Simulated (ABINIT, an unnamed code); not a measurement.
# MgS (F-43m): G0W0 on several meshes in ABINIT, part 2 of 2

Wanted: mesh dependence of G0W0 for MgS (F-43m).

ABINIT 10.8.3.22 (patched build); LDA and many-body steps on it, plane waves. Known limits of the many-body steps: not at the basis limit; coarse k mesh.

So far. Step 4 (4×4×4): The gap on the mesh goes from 3.17 eV to 4.93 eV, a correction of +1.76 eV. Step 5 (Empty states on the mesh, 2×2×2 mesh, 42 bands): On this mesh the gap is 3.165 eV.

## Step 6: Screening, 2×2×2 mesh, 38 bands, screening to 114.3 eV

This step: RPA screening on LDA, plane waves, norm-conserving pseudopotentials.

File run.abi:

```
acell 3*1.0 Angstrom
rprim 
  -0.000000000000 2.833120046800 2.833120046800
  2.833120046800 -0.000000000000 2.833120046800
  2.833120046800 2.833120046800 -0.000000000000
ntypat 2
znucl 12 16
natom 2
typat 1 2
xred 
  0.000000000000 0.000000000000 0.000000000000
  0.750000000000 0.750000000000 0.750000000000
pp_dirpath "pseudos"
pseudos "Mg.upf, S.upf"
ecut 38
ngkpt 2 2 2
nshiftk 1
shiftk 0 0 0
kptopt 1
chksymbreak 0
istwfk *1
occopt 1
irdwfk 1
optdriver 3
nband 38
ecuteps 4.2
inclvkb 2
awtr 1
symchi 1
indata_prefix "in"
outdata_prefix "out"
tmpdata_prefix "tmp"
```

The run is started by

```
$ abinit run.abi > log
```

Numbers of over 12 decimals in the logs are rounded to 6 here.

The program printed:

```text
.Version 10.8.3.22 of ABINIT. v10.8.2 released Aug 2026.

 Symmetries : space group F-4 3 m (#216); Bravais cF (face-center cubic)
[... echo of the input left out ...]
== DATASET  1 ==================================================================
-   mpi_nproc: 1, omp_nthreads: -1 (-1 if OMP is not activated)

--- !DatasetInfo
iteration_state: {dtset: 1, }
dimensions: {natom: 2, nkpt: 3, mband: 38, nsppol: 1, nspinor: 1, nspden: 1, mpw: 3479, }
cutoff_energies: {ecut:  38.0, pawecutdg:  -1.0, }
electrons: {nelect:   1.60000000E+01, charge:   0.00000000E+00, occopt:   1.00000000E+00, tsmear:   1.00000000E-02, }

 SCREENING: Calculation of the susceptibility and dielectric matrices

 Based on a program developped by R.W. Godby, V. Olevano, G. Onida, and L. Reining.
 Incorporated in ABINIT by V. Olevano, G.-M. Rignanese, and M. Torrent.
.Using double precision arithmetic ; gwpc =  8

[... cell and pseudopotentials left out ...]
--------------------------------------------------------------------------------

 ==== K-mesh for the wavefunctions ====
 Number of points in the irreducible wedge :     3
[... list of points left out ...]
 Together with 24 symmetry operations and time-reversal symmetry
 yields     8 points in the full Brillouin Zone.

 ==== Q-mesh for the screening function ====
 Number of points in the irreducible wedge :     3
[... list of points left out ...]
 Together with 24 symmetry operations and time-reversal symmetry
 yields     8 points in the full Brillouin Zone.

 setmesh: FFT mesh size selected  =    27x   27x   27
          total number of points  =        19683

 vcoul_init : cutoff-mode = AUXILIARY_FUNCTION
 q-points for optical limit:   1
     1)      0.000010    0.000020    0.000030

- screening: taking advantage of time-reversal symmetry
- Maximum band index for partially occupied states nbvw = 8
- Remaining bands to be divided among processors   nbcw = 30
- Number of bands treated by each node ~30

 Number of electrons calculated from density =   16.0000; Expected =   16.0000
 average of density, n =  0.052131
 r_s =    1.6606
 omega_plasma =   22.0244 [eV]

 calculating chi0 at frequencies [eV] :
  1    0.000000E+00    0.000000E+00
  2    0.000000E+00    2.202444E+01

--------------------------------------------------------------------------------
  q-point number  1        q = ( 0.000000, 0.000000, 0.000000) [r.l.u.]
--------------------------------------------------------------------------------
[... chi0 elements left out ...]
 For q-point:  0.000010 0.000020 0.000030
  dielectric constant =   8.0175
  dielectric constant without local fields =   9.2580

  Average fulfillment of the sum rule on Im[epsilon] for q-point    1 :     37.23  [%]
[... wings left out ...]
  q-point number  2        q = ( 0.500000, 0.000000, 0.000000) [r.l.u.]
--------------------------------------------------------------------------------
[... chi0 elements left out ...]
  Average fulfillment of the sum rule on Im[epsilon] for q-point    2 :     44.77  [%]

 [... 1 further q-points ...]
```

Numbers from this step:

| Quantity | Value |
| --- | --- |
| ε∞ with local fields, on this mesh, along the program's q direction | 8.018 |
| the same without local fields | 9.258 |
| plasma frequency | 22.02 eV |
| plane waves in the screening matrix | 137 |

## Step 7: 2×2×2

This step: G0W0 on LDA, plane waves, norm-conserving pseudopotentials.

run.abi, as its differences from that of step 6:

```diff
@@ -23,8 +23,15 @@
 irdwfk 1
-optdriver 3
+optdriver 4
 nband 38
+gwcalctyp 0
+ecutsigx 38
+symsigma 1
+nkptgw 1
+kptgw 
+  0.0000000000 0.0000000000 0.0000000000
+bdgw 
+  6 12
 ecuteps 4.2
-inclvkb 2
-awtr 1
-symchi 1
+irdscr 1
+ppmodel 1
 indata_prefix "in"
```

The run is started by

```
$ abinit run.abi > log
```

The program printed:

```text
.Version 10.8.3.22 of ABINIT. v10.8.2 released Aug 2026.

 Symmetries : space group F-4 3 m (#216); Bravais cF (face-center cubic)
[... echo of the input left out ...]
== DATASET  1 ==================================================================
-   mpi_nproc: 1, omp_nthreads: -1 (-1 if OMP is not activated)

--- !DatasetInfo
iteration_state: {dtset: 1, }
dimensions: {natom: 2, nkpt: 3, mband: 38, nsppol: 1, nspinor: 1, nspden: 1, mpw: 3479, }
cutoff_energies: {ecut:  38.0, pawecutdg:  -1.0, }
electrons: {nelect:   1.60000000E+01, charge:   0.00000000E+00, occopt:   1.00000000E+00, tsmear:   1.00000000E-02, }

 SIGMA: Calculation of the GW corrections

 Based on a program developped by R.W. Godby, V. Olevano, G. Onida, and L. Reining.
 Incorporated in ABINIT by V. Olevano, G.-M. Rignanese, and M. Torrent.
.Using double precision arithmetic ; gwpc =  8

[... cell and pseudopotentials left out ...]
--------------------------------------------------------------------------------

 ==== K-mesh for the wavefunctions ====
 Number of points in the irreducible wedge :     3
[... list of points left out ...]
 Together with 24 symmetry operations and time-reversal symmetry
 yields     8 points in the full Brillouin Zone.

 ==== Q-mesh for screening function ====
 Number of points in the irreducible wedge :     3
[... list of points left out ...]
 Together with 24 symmetry operations and time-reversal symmetry
 yields     8 points in the full Brillouin Zone.

 vcoul_init : cutoff-mode = AUXILIARY_FUNCTION
 q-points for optical limit:   1
     1)      0.000010    0.000020    0.000030
 setmesh: FFT mesh size selected  =    45x   45x   45
          total number of points  =        91125

 Number of electrons calculated from density =   16.0000; Expected =   16.0000
[...]
number of q-points in BZ                            8
 number of frequencies for dSigma/dE                 9
 frequency step for dSigma/dE [eV]                0.25
 number of omega for Sigma on real axis              0
 max omega for Sigma on real axis  [eV]           0.00
 zcut for avoiding poles [eV]                     0.10

 EPSILON^-1 parameters (SCR file):
 dimension of the eps^-1 matrix on file            137
 dimension of the eps^-1 matrix used               137
 number of plane-waves for wavefunctions          3479
 number of bands                                    38
 number of q-points in IBZ                           3
 number of frequencies                               2
 number of real frequencies                          1
 number of imag frequencies                          1

 matrix elements of self-energy operator (all in [eV])

 Perturbative Calculation

--- !SelfEnergy_ee
iteration_state: {dtset: 1, }
kpoint     : [   0.000,    0.000,    0.000, ]
spin       : 1
KS_gap     :    3.165
QP_gap     :    4.778
Delta_QP_KS:    1.612
data: !SigmaeeData |
     Band     E0 <VxcDFT>   SigX SigC(E0)      Z dSigC/dE  Sig(E)    E-E0       E
        6   1.305 -12.948 -16.142   2.562   0.789  -0.268 -13.446  -0.498   0.807
        7   1.305 -12.948 -16.142   2.562   0.789  -0.268 -13.446  -0.498   0.807
        8   1.305 -12.948 -16.142   2.562   0.789  -0.268 -13.446  -0.498   0.807
        9   4.470  -9.233  -4.334  -3.536   0.817  -0.224  -8.119   1.114   5.584
       10   9.041 -10.105  -4.574  -3.596   0.819  -0.221  -8.521   1.584  10.625
       11   9.041 -10.105  -4.574  -3.596   0.819  -0.221  -8.521   1.584  10.625
       12   9.041 -10.105  -4.574  -3.596   0.819  -0.221  -8.521   1.584  10.625

== END DATASET(S) ==============================================================
================================================================================

 -outvars: echo values of variables after computation  --------
           etotal      0.0000000000E+00
            nband          38
             nkpt           3
          spgroup         216
 [... the other variables as echoed above ...]

 Calculation completed.
```

This step gave:

```
G0W0 gap on the points computed              : 4.777 eV
starting gap on the mesh                     : 3.165 eV
k of the valence top                         : 0, 0, 0
k of the conduction bottom                   : 0, 0, 0
Z at the valence top                         : 0.789
Z at the conduction bottom                   : 0.817
least direct G0W0 gap on the computed points : 4.777 eV
```

Against G0W0 in ABINIT (4×4×4 mesh, 38 bands, screening to 114.3 eV, Godby-Needs plasmon pole), the gap moves by −0.149 eV.

## Step 8: Side by side

```
  run   mesh  bands  screening cutoff (eV)  DFT gap (eV)  gap on the mesh (eV)  direct (eV)  ε∞ used
4×4×4  4×4×4     38                  114.3         3.165                 4.926        4.926     4.37
2×2×2  2×2×2     38                  114.3         3.165                 4.777        4.777     8.02
```

## Step 9: Outcome

```
4×4×4        : 4.926 eV
2×2×2        : 4.777 eV
known limits : not at the basis limit; coarse k mesh
```

What this shows: 2×2×2: −0.149 eV against 4×4×4. Bands and cutoff are finite, so the gap is not at the basis limit. The miss can reach some tenths of an eV and take either sign; the mesh is an error of its own. In the G0W0 runs levels were corrected at 1 k point alone, so a gap called «on the mesh» is the least over those, and an edge elsewhere would be missed. The 4×4×4 mesh is coarse for this cell, which bears on the long-range parts of exchange and screening.

[Paths, hosts, dates, memory and timing lines, banners, echoed tables and standing remarks are left out of the program output.]

[Logs are printed without paths, hosts, clocks, repeated set-up lines and the standing remarks that a program may print on its own settings, such as how far it seeks lower states.]

[Runs of the session that timed out or met a known fault of the program may be left out.]

[Hosts, paths, dates, database ids (printed as entryN), source tags and the programs' standing remarks are cut or masked in the printed files.]

[G0W0 gaps are taken among the corrected bands and points alone; a level outside them can change the order at an edge.]

[Where the unnamed code stands beside ABINIT at settings called matched, ABINIT's density can come from a denser mesh and the files from another edition; pairs whose starting gaps differed by over 0.03 eV were left out, so agreement reads better than it is.]
